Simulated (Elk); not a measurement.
# Which kernel shows the exciton? All-electron spectra of Li2O (Fm-3m)

Can a cheap TDDFT kernel stand in for the Bethe-Salpeter equation in Li2O (Fm-3m)?

Program: Elk 11.2.3 (patched build). Level of theory: PBE with a scissors shift, linear response and BSE, all-electron APW+lo. Results are calculated unless marked as measured.

## (1) The structure

The structure is cubic, space group Fm-3m (No. 225). The conventional cell has a = 4.610 Å, b = 4.610 Å, c = 4.610 Å, α = 90.00°, β = 90.00°, γ = 90.00°. Nearest to Li lie 4 O at 2.00 Å. Nearest to O lie 8 Li at 2.00 Å. Farther neighbours and most contacts between anions are not listed.

Coordinates:

```cif
data_structure
_symmetry_space_group_name_H-M 'P 1'
_symmetry_Int_Tables_number 1
_cell_length_a 3.2598
_cell_length_b 3.2598
_cell_length_c 3.2598
_cell_angle_alpha 60.000
_cell_angle_beta 60.000
_cell_angle_gamma 60.000
_cell_volume 24.49
loop_
_atom_site_label
_atom_site_type_symbol
_atom_site_fract_x
_atom_site_fract_y
_atom_site_fract_z
_atom_site_occupancy
Li1 Li 0.25000 0.25000 0.25000 1
Li2 Li 0.75000 0.75000 0.75000 1
O3 O 0.00000 0.00000 0.00000 1
```

The cell and positions come from the Crystallography Open Database and are kept as given unless a step says otherwise.

## (2) Ground state

Input file elk.in:

```
tasks
  0

xctype
  20

rgkmax
  8.5

gmaxvr
  18.0

lmaxapw
  10

lmaxo
  8

nxlo
  2

lorbcnd
  .true.

autolinengy
  .true.

tshift
  .false.

ngridk
  8 8 8

swidth
  0.0005

maxscl
  80

sppath
  './'

avec
  -0.0000000000 4.3558187173 4.3558187173
  4.3558187173 0.0000000000 4.3558187173
  4.3558187173 4.3558187173 -0.0000000000

atoms
  2
  'Li.in'
  2
  0.2500000000 0.2500000000 0.2500000000
  0.7500000000 0.7500000000 0.7500000000
  'O.in'
  1
  0.0000000000 0.0000000000 0.0000000000
```

Launch:

```sh
$ OMP_NUM_THREADS=4 elk > log
```

Numbers of over 12 decimals in the logs are rounded to 6 here.

What it wrote:

```text
┌─────────────────────────┐
│ Elk code version 11.2.3 │
└─────────────────────────┘

All units are atomic (Hartree, Bohr, etc.)

┌─────────────────────────────────────────────────┐
│ Ground-state run starting from atomic densities │
└─────────────────────────────────────────────────┘

Lattice vectors :
  -0.000000000       4.355818717       4.355818717
   4.355818717       0.000000000       4.355818717
   4.355818717       4.355818717      -0.000000000

Reciprocal lattice vectors :
 -0.7212404504      0.7212404504      0.7212404504
  0.7212404504     -0.7212404504      0.7212404504
  0.7212404504      0.7212404504     -0.7212404504

Unit cell volume      :    165.2872621
Brillouin zone volume :    1.500721896

Muffin-tin inner radius fraction :   0.1000000000E-01

Nuclei treated as point charges

Species : 1 (Li)
 parameters loaded from : Li.in
 name : lithium
 nuclear charge    :   -3.000000000
 electronic charge :    3.000000000
 atomic mass :    12652.66898
 muffin-tin radius :    1.800000000
 number of radial points in muffin-tin :    593
 inner part over the whole radius :   0.9806707936E-02
 number on inner part of muffin-tin    :    401
 approximate nuclear radius :   0.4000070961E-04
 number of mesh points to nuclear radius :    148
 atomic positions (lattice), magnetic fields (Cartesian) :
  1 :   0.25000000  0.25000000  0.25000000    0.00000000  0.00000000  0.00000000
  2 :  -0.25000000 -0.25000000 -0.25000000    0.00000000  0.00000000  0.00000000

Species : 2 (O)
 parameters loaded from : O.in
 name : oxygen
 nuclear charge    :   -8.000000000
 electronic charge :    8.000000000
 atomic mass :    29165.12205
 muffin-tin radius :    1.800000000
 number of radial points in muffin-tin :    593
 inner part over the whole radius :   0.9958443124E-02
 number on inner part of muffin-tin    :    408
 approximate nuclear radius :   0.5115538663E-04
 number of mesh points to nuclear radius :    173
 atomic positions (lattice), magnetic fields (Cartesian) :
  1 :   0.00000000  0.00000000  0.00000000    0.00000000  0.00000000  0.00000000

Total number of atoms per unit cell :    3
Total muffin-tin volume :    73.28707342
 ratio of muffin-tin to unit cell volume :   0.4433921433

Spin treatment :
 spin-unpolarised

Number of Bravais lattice symmetries :   48
Number of crystal symmetries         :   48
Crystal has inversion symmetry
Real symmetric eigensolver will be used

k-point grid :      8     8     8
k-point offset :    0.000000000       0.000000000       0.000000000
k-point set is reduced with full crystal symmetry group
Total number of k-points :       29

Muffin-tin radius times maximum |G+k| :    8.500000000
 using average radius
Maximum |G+k| for APW functions       :    4.722222222
Maximum (1/2)|G+k|²                   :    11.14969136
Maximum |G| for potential and density :    18.00000000
[...]
electron kinetic            :      92.152158420720
 core electron kinetic       :      58.318689218539
 Coulomb                     :     -169.91184431245
 Coulomb potential           :     -117.67736261523
 nuclear-nuclear             :     -27.122325665796
 electron-nuclear            :     -168.79440091659
 Hartree                     :      26.004882269926
 Madelung                    :     -111.07316300484
 xc potential                :     -20.433993027290
 exchange                    :     -12.338957003726
 correlation                 :    -0.430304
 electron entropic           :    -0.10165598586027E-11
 total energy                :     -90.528946563476

Difference between fixed linearisation and Fermi energies (dlefe) :  -0.4000119593E-01

Density of states at Fermi energy :   0.2000011983E-06
 (states/Hartree/unit cell)

Estimated indirect band gap :   0.2830478955
 from k-point 1 to k-point 1
Estimated direct band gap   :   0.2830478955
 at k-point 1

Charges :
 core                        :    2.000000000
 valence                     :    12.00000000
 interstitial                :    1.410823543
 muffin-tins (core leakage)
  species : 1 (Li)
   atom 1                    :    2.188565222     (   0.000000000    )
   atom 2                    :    2.188565222     (   0.000000000    )
  species : 2 (O)
   atom 1                    :    8.212046014     ( -0.2728760271E-06)
 total in muffin-tins        :    12.58917646
 total calculated charge     :    14.00005115
 total charge                :    14.00000000
 error                       :   0.5114961133E-04

[... loops left out ...]

┌──────────────────┐
│ Loop number : 17 │
└──────────────────┘

Energies :
 Fermi                       :     0.50988160521255E-01
 sum of occupied eigenvalues :     -44.058668623011
 electron kinetic            :      90.188779998727
 core electron kinetic       :      58.305932956220
 Coulomb                     :     -168.19065939410
 Coulomb potential           :     -118.27730446134
 nuclear-nuclear             :     -27.122325665796
 electron-nuclear            :     -164.71737828059
 Hartree                     :      23.649044552281
 Madelung                    :     -109.05200716343
 xc potential                :     -15.970144160397
 exchange                    :     -11.998699309776
 correlation                 :    -0.432293
 electron entropic           :    -0.98971116096218E-12
 total energy                :     -90.432871644405

Difference between fixed linearisation and Fermi energies (dlefe) :  -0.5436810941E-01

Density of states at Fermi energy :   0.2000016335E-06
 (states/Hartree/unit cell)

Estimated indirect band gap :   0.1836463557
 from k-point 1 to k-point 21
Estimated direct band gap   :   0.1949877627
 at k-point 1

Charges :
 core                        :    2.000000000
 valence                     :    12.00000000
 interstitial                :    1.733751497
 muffin-tins (core leakage)
  species : 1 (Li)
   atom 1                    :    2.263496873     (   0.000000000    )
   atom 2                    :    2.263496873     (   0.000000000    )
  species : 2 (O)
   atom 1                    :    7.739254757     ( -0.2724625912E-06)
 total in muffin-tins        :    12.26624850
 total calculated charge     :    14.00004135
 total charge                :    14.00000000
 error                       :   0.4134643636E-04

┌──────────────────────────────┐
│ Self-consistent loop stopped │
└──────────────────────────────┘

Wrote STATE.OUT
```

Run time: 17 s. Hardware: 4 threads of Arm Neoverse V1, shared host; peak memory 0.15 GiB; 58 s of CPU time.

Gap 5.00 eV, least direct gap 5.31 eV on this mesh.

## (3) TB09 potential

The TB09 potential is fitted to give wider gaps than a GGA at the cost of a density functional; the difference of the two least direct gaps sets the scissors shift.

Changes to elk.in since step 2:

```diff
@@ -4,3 +4,3 @@
 xctype
-  20
+  100 208 12
 
@@ -18,9 +18,3 @@
 
-nxlo
-  2
-
 lorbcnd
-  .true.
-
-autolinengy
   .true.
@@ -37,3 +31,12 @@
 maxscl
-  80
+  35
+
+mixtype
+  3
+
+epspot
+  1.e-5
+
+epsengy
+  1.0
```

Launch:

```sh
$ OMP_NUM_THREADS=4 elk > log
```

What it wrote:

```text
┌─────────────────────────┐
│ Elk code version 11.2.3 │
└─────────────────────────┘

All units are atomic (Hartree, Bohr, etc.)

┌─────────────────────────────────────────────────┐
│ Ground-state run starting from atomic densities │
└─────────────────────────────────────────────────┘

Lattice vectors :
  -0.000000000       4.355818717       4.355818717
   4.355818717       0.000000000       4.355818717
   4.355818717       4.355818717      -0.000000000

Reciprocal lattice vectors :
 -0.7212404504      0.7212404504      0.7212404504
[...]
muffin-tins (core leakage)
  species : 1 (Li)
   atom 1                    :    2.212022346     (   0.000000000    )
   atom 2                    :    2.212022346     (   0.000000000    )
  species : 2 (O)
   atom 1                    :    7.983894795     ( -0.2741656546E-06)
 total in muffin-tins        :    12.40793949
 total calculated charge     :    14.00004733
 total charge                :    14.00000000
 error                       :   0.4732843161E-04

Tran-Blaha '09 constant c :    1.420523953

┌──────────────────────────────┐
│ Self-consistent loop stopped │
└──────────────────────────────┘

Wrote STATE.OUT
[key lines of the parts left out:]
total energy                :     -77.616291527895
```

The job ended after 45 s (4 threads; peak memory 0.15 GiB).

Gap 7.54 eV, least direct gap 7.54 eV on this mesh. The potential's own target was not met, but the gap had settled. The shift taken is 2.239 eV.

## (4) Shifted mesh for spectra

Spectra converge faster on a mesh shifted off the symmetry points, so the states are solved again there.

Changes to elk.in since step 3:

```diff
@@ -4,3 +4,3 @@
 xctype
-  100 208 12
+  20
 
@@ -18,3 +18,9 @@
 
+nxlo
+  2
+
 lorbcnd
+  .true.
+
+autolinengy
   .true.
@@ -25,3 +31,3 @@
 ngridk
-  8 8 8
+  4 4 4
 
@@ -31,12 +37,9 @@
 maxscl
-  35
+  80
 
-mixtype
-  3
+vkloff
+  0.05 0.15 0.25
 
-epspot
-  1.e-5
-
-epsengy
-  1.0
+nempty
+  10
```

Launch:

```sh
$ OMP_NUM_THREADS=4 elk > log
```

What it wrote:

```text
┌─────────────────────────┐
│ Elk code version 11.2.3 │
└─────────────────────────┘

All units are atomic (Hartree, Bohr, etc.)

┌─────────────────────────────────────────────────┐
│ Ground-state run starting from atomic densities │
└─────────────────────────────────────────────────┘

Lattice vectors :
  -0.000000000       4.355818717       4.355818717
   4.355818717       0.000000000       4.355818717
   4.355818717       4.355818717      -0.000000000

Reciprocal lattice vectors :
 -0.7212404504      0.7212404504      0.7212404504
[...]
interstitial                :    1.733481704
 muffin-tins (core leakage)
  species : 1 (Li)
   atom 1                    :    2.263465909     (   0.000000000    )
   atom 2                    :    2.263465909     (   0.000000000    )
  species : 2 (O)
   atom 1                    :    7.739586477     ( -0.2724620440E-06)
 total in muffin-tins        :    12.26651830
 total calculated charge     :    14.00004188
 total charge                :    14.00000000
 error                       :   0.4188214882E-04

┌──────────────────────────────┐
│ Self-consistent loop stopped │
└──────────────────────────────┘

Wrote STATE.OUT
[key lines of the parts left out:]
total energy                :     -90.432815651437
```

Elapsed: 34 s, on 4 threads; peak memory 0.17 GiB; 2.1 min of CPU time.

Gap 5.10 eV, least direct gap 5.41 eV on this mesh.

## (5) Independent particles

The simplest spectrum: a sum over transitions, no local fields.

Changes to elk.in since step 4:

```diff
@@ -1,3 +1,4 @@
 tasks
-  0
+  120
+  121
 
@@ -33,8 +34,2 @@
 
-swidth
-  0.0005
-
-maxscl
-  80
-
 vkloff
@@ -44,2 +39,20 @@
   10
+
+swidth
+  0.00551
+
+scissor
+  0.08228
+
+gmaxrf
+  2.5
+
+wplot
+  330 100 0
+  0.0 0.6080
+
+optcomp
+  1 1
+  2 2
+  3 3
```

Launch:

```sh
$ OMP_NUM_THREADS=4 elk > log
```

What it wrote:

```text
┌─────────────────────────────────┐
│ Elk code version 11.2.3 started │
└─────────────────────────────────┘

Info(readinput): the functional depends on the density's gradient
 muffin-tin radial points multiplied by    2.00000
 (not where nrmtscf is given)

┌────────────────────┐
│ Current task : 120 │
└────────────────────┘

Info(genpmat): 1 of 64 k-points
Info(genpmat): 2 of 64 k-points
[... further progress lines ...]

Info(writepmat):
 momentum matrix elements written to file PMAT.OUT

┌────────────────────┐
│ Current task : 121 │
└────────────────────┘
Info(dielectric): 1 of 64 k-points
Info(dielectric): 2 of 64 k-points
[... further progress lines ...]

Info(dielectric):
 dielectric tensor written to EPSILON_ij.OUT
 optical conductivity written to SIGMA_ij.OUT
 for components
  i = 1, j = 1
  i = 2, j = 2
  i = 3, j = 3

┌──────────────────┐
│ Elk code stopped │
└──────────────────┘
```

Elapsed: 1.4 s, on 4 threads; peak memory 0.1 GiB; 4.6 s of CPU time.

ε(0) = 2.64, tallest peak 5.63 at 14.89 eV.

## (6) RPA with local fields

Local fields come in through the Hartree kernel.

Changes to elk.in since step 5:

```diff
@@ -1,4 +1,3 @@
 tasks
-  120
-  121
+  320
 
@@ -47,3 +46,3 @@
 gmaxrf
-  2.5
+  1.5
 
@@ -57,2 +56,5 @@
   3 3
+
+fxctype
+  1
```

Launch:

```sh
$ OMP_NUM_THREADS=4 elk > log
```

What it wrote:

```text
┌─────────────────────────────────┐
│ Elk code version 11.2.3 started │
└─────────────────────────────────┘

Info(readinput): the functional depends on the density's gradient
 muffin-tin radial points multiplied by    2.00000
 (not where nrmtscf is given)

┌────────────────────┐
│ Current task : 320 │
└────────────────────┘
Info(tddftlr): 1 of 64 k-points
Info(tddftlr): 2 of 64 k-points
[... further progress lines ...]

Info(tddftlr):
 Dielectric tensor written to EPSILON_TDDFT_ij.OUT
 Inverse written to EPSINV_TDDFT_ij.OUT
 Macroscopic part written to EPSM_TDDFT_ij.OUT
 for components
  i = 1, j = 1
  i = 2, j = 2
  i = 3, j = 3

 Faraday angle parameters Δδ and Δβ written to FARADAY.OUT
 MOKE Kerr angle written to KERR_TDDFT.OUT
 Magnetic linear dichroism (MLD) spectrum written to MLD.OUT

 Note that the q-vector is zero and therefore the head of the
 tensor is a 3 × 3 matrix and the wings are 3 × ngrf matrices

┌──────────────────┐
│ Elk code stopped │
└──────────────────┘
```

Wall time 3.5 s (4 threads); peak memory 0.11 GiB; 13 s of CPU time.

ε(0) = 2.48, tallest peak 4.18 at 14.99 eV.

## (7) Bootstrap kernel

The bootstrap kernel is long-ranged and tied to the screening, and can bind an exciton.

Changes to elk.in since step 6:

```diff
@@ -58,3 +58,3 @@
 fxctype
-  1
+  210
```

Launch:

```sh
$ OMP_NUM_THREADS=4 elk > log
```

What it wrote:

```text
┌─────────────────────────────────┐
│ Elk code version 11.2.3 started │
└─────────────────────────────────┘

Info(readinput): the functional depends on the density's gradient
 muffin-tin radial points multiplied by    2.00000
 (not where nrmtscf is given)

┌────────────────────┐
│ Current task : 320 │
└────────────────────┘
Info(tddftlr): 1 of 64 k-points
Info(tddftlr): 2 of 64 k-points
[... further progress lines ...]
Info(tddftlr): done 10 bootstrap iterations
 head of matrix v⁻¹⸍² f_xc v⁻¹⸍² :   0.2858671290
  multiplied by -4π gives α :   -3.592312290

Info(tddftlr):
 Dielectric tensor written to EPSILON_TDDFT_ij.OUT
 Inverse written to EPSINV_TDDFT_ij.OUT
 Macroscopic part written to EPSM_TDDFT_ij.OUT
 for components
  i = 1, j = 1
  i = 2, j = 2
  i = 3, j = 3

 Faraday angle parameters Δδ and Δβ written to FARADAY.OUT
 MOKE Kerr angle written to KERR_TDDFT.OUT
 Magnetic linear dichroism (MLD) spectrum written to MLD.OUT

 Note that the q-vector is zero and therefore the head of the
 tensor is a 3 × 3 matrix and the wings are 3 × ngrf matrices

┌──────────────────┐
│ Elk code stopped │
└──────────────────┘
```

Wall time 3.6 s (4 threads); peak memory 0.11 GiB; 13 s of CPU time.

ε(0) = 3.02, tallest peak 15.7 at 8.52 eV.

## (8) Adiabatic LDA kernel

A local kernel lacks the 1/q² term that binds excitons in a solid.

Changes to elk.in since step 7:

```diff
@@ -58,3 +58,3 @@
 fxctype
-  210
+  3
```

Launch:

```sh
$ OMP_NUM_THREADS=4 elk > log
```

What it wrote:

```text
┌─────────────────────────────────┐
│ Elk code version 11.2.3 started │
└─────────────────────────────────┘

Info(readinput): the functional depends on the density's gradient
 muffin-tin radial points multiplied by    2.00000
 (not where nrmtscf is given)

┌────────────────────┐
│ Current task : 320 │
└────────────────────┘
Info(tddftlr): 1 of 64 k-points
Info(tddftlr): 2 of 64 k-points
[... further progress lines ...]

Info(tddftlr):
 Dielectric tensor written to EPSILON_TDDFT_ij.OUT
 Inverse written to EPSINV_TDDFT_ij.OUT
 Macroscopic part written to EPSM_TDDFT_ij.OUT
 for components
  i = 1, j = 1
  i = 2, j = 2
  i = 3, j = 3

 Faraday angle parameters Δδ and Δβ written to FARADAY.OUT
 MOKE Kerr angle written to KERR_TDDFT.OUT
 Magnetic linear dichroism (MLD) spectrum written to MLD.OUT

 Note that the q-vector is zero and therefore the head of the
 tensor is a 3 × 3 matrix and the wings are 3 × ngrf matrices

┌──────────────────┐
│ Elk code stopped │
└──────────────────┘
```

The job ended after 4.2 s (4 threads; peak memory 0.11 GiB).

ε(0) = 2.54, tallest peak 4.63 at 14.99 eV.

## (9) Inverse dielectric matrix

The static inverse dielectric matrix screens the electron-hole attraction in the next steps.

Changes to elk.in since step 8:

```diff
@@ -1,3 +1,3 @@
 tasks
-  320
+  180
 
@@ -46,3 +46,3 @@
 gmaxrf
-  1.5
+  2.5
 
@@ -56,5 +56,2 @@
   3 3
-
-fxctype
-  3
```

Launch:

```sh
$ OMP_NUM_THREADS=4 elk > log
```

What it wrote:

```text
┌─────────────────────────────────┐
│ Elk code version 11.2.3 started │
└─────────────────────────────────┘

Info(readinput): the functional depends on the density's gradient
 muffin-tin radial points multiplied by    2.00000
 (not where nrmtscf is given)

┌────────────────────┐
│ Current task : 180 │
└────────────────────┘

Info(epsinv): 1 of 8 q-points
Info(epsinv): 2 of 8 q-points
[... further progress lines ...]

Info(writeepsinv):
 inverse RPA dielectric function, ϵ⁻¹(G,G',q,w), written to EPSINV.OUT

┌──────────────────┐
│ Elk code stopped │
└──────────────────┘
```

Elapsed: 32 s, on 4 threads; peak memory 0.11 GiB; 2.1 min of CPU time.

## (10) BSE

Light makes an electron and a hole together. The Bethe-Salpeter equation adds their screened attraction and their exchange, in a window of bands around the gap.

Changes to elk.in since step 9:

```diff
@@ -1,3 +1,5 @@
 tasks
-  180
+  185
+  186
+  187
 
@@ -57,2 +59,8 @@
 
+nvbse
+  4
+
+ncbse
+  4
+
 sppath
```

Launch:

```sh
$ OMP_NUM_THREADS=4 elk > log
```

What it wrote:

```text
┌─────────────────────────────────┐
│ Elk code version 11.2.3 started │
└─────────────────────────────────┘

Info(readinput): the functional depends on the density's gradient
 muffin-tin radial points multiplied by    2.00000
 (not where nrmtscf is given)

┌────────────────────┐
│ Current task : 185 │
└────────────────────┘

Info(writehmlbse): setting up BSE Hamiltonian matrix
Info(hmlxbse): 1 of 64 k-points
Info(hmlxbse): 2 of 64 k-points
[... further progress lines ...]

Info(writehmlbse): BSE Hamiltonian matrix written to HMLBSE.OUT

┌────────────────────┐
│ Current task : 186 │
└────────────────────┘
Info(writeevbse): diagonalising the BSE Hamiltonian matrix

Info(writeevbse):
 BSE eigenvectors and eigenvalues written to EVBSE.OUT
 BSE eigenvalues written to EIGVAL_BSE.OUT

┌────────────────────┐
│ Current task : 187 │
└────────────────────┘

Info(dielectric_bse):
 dielectric tensor written to EPSILON_BSE_ij.OUT
 for components
  i = 1, j = 1
  i = 2, j = 2
  i = 3, j = 3

┌──────────────────┐
│ Elk code stopped │
└──────────────────┘
```

Run time: 48 s. Hardware: 4 threads; peak memory 0.16 GiB.

ε(0) = 2.80, tallest peak 11.9 at 7.12 eV; lowest state 6.229 eV.

The ε₂, BSE has structure finer than the step of the table below, so its rows give means over 0.5 eV, whole bins alone (the curve runs from 0 to 16.5 eV). Peaks (eV: height): 6.27: 7.77, 7.12: 11.9, 8.52: 3.26, 11.23: 4.41, 12.63: 5.10, 13.44: 3.12.

Broadening 0.15 eV; scissors 2.24 eV from TB09; shifted mesh; transition window only; mean of xx, yy and zz. Limits: finite bands, cutoff and mesh; coarse k mesh; exciton not shown settled in the k mesh. Table of ε₂, BSE by photon energy; means over each step:

| photon energy (eV) | ε₂, BSE |
| --- | --- |
| 0.5 | 0.00437 |
| 1.0 | 0.00900 |
| 1.5 | 0.0142 |
| 2.0 | 0.0204 |
| 2.5 | 0.0281 |
| 3.0 | 0.0384 |
| 3.5 | 0.0531 |
| 4.0 | 0.0760 |
| 4.5 | 0.116 |
| 5.0 | 0.201 |
| 5.5 | 0.470 |
| 6.0 | 3.14 |
| 6.5 | 3.88 |
| 7.0 | 7.29 |
| 7.5 | 5.21 |
| 8.0 | 1.93 |
| 8.5 | 2.85 |
| 9.0 | 1.99 |
| 9.5 | 1.04 |
| 10.0 | 0.575 |
| 10.5 | 0.728 |
| 11.0 | 2.02 |
| 11.5 | 2.74 |
| 12.0 | 2.34 |
| 12.5 | 3.46 |
| 13.0 | 2.18 |
| 13.5 | 2.44 |
| 14.0 | 0.945 |
| 14.5 | 0.835 |
| 15.0 | 0.926 |
| 15.5 | 0.592 |
| 16.0 | 0.373 |

(Part 1 of 2 ends here.)

[Paths, hosts, dates, memory and timing lines, banners, echoed tables and standing remarks are left out of the program output.]

[Logs are printed without paths, hosts, clocks, repeated set-up lines and the standing remarks that a program may print on its own settings, such as how far it seeks lower states.]

[Runs of the session that timed out or met a known fault of the program may be left out.]

[Hosts, paths, dates, database ids (printed as entryN), source tags and the programs' standing remarks are cut or masked in the printed files.]
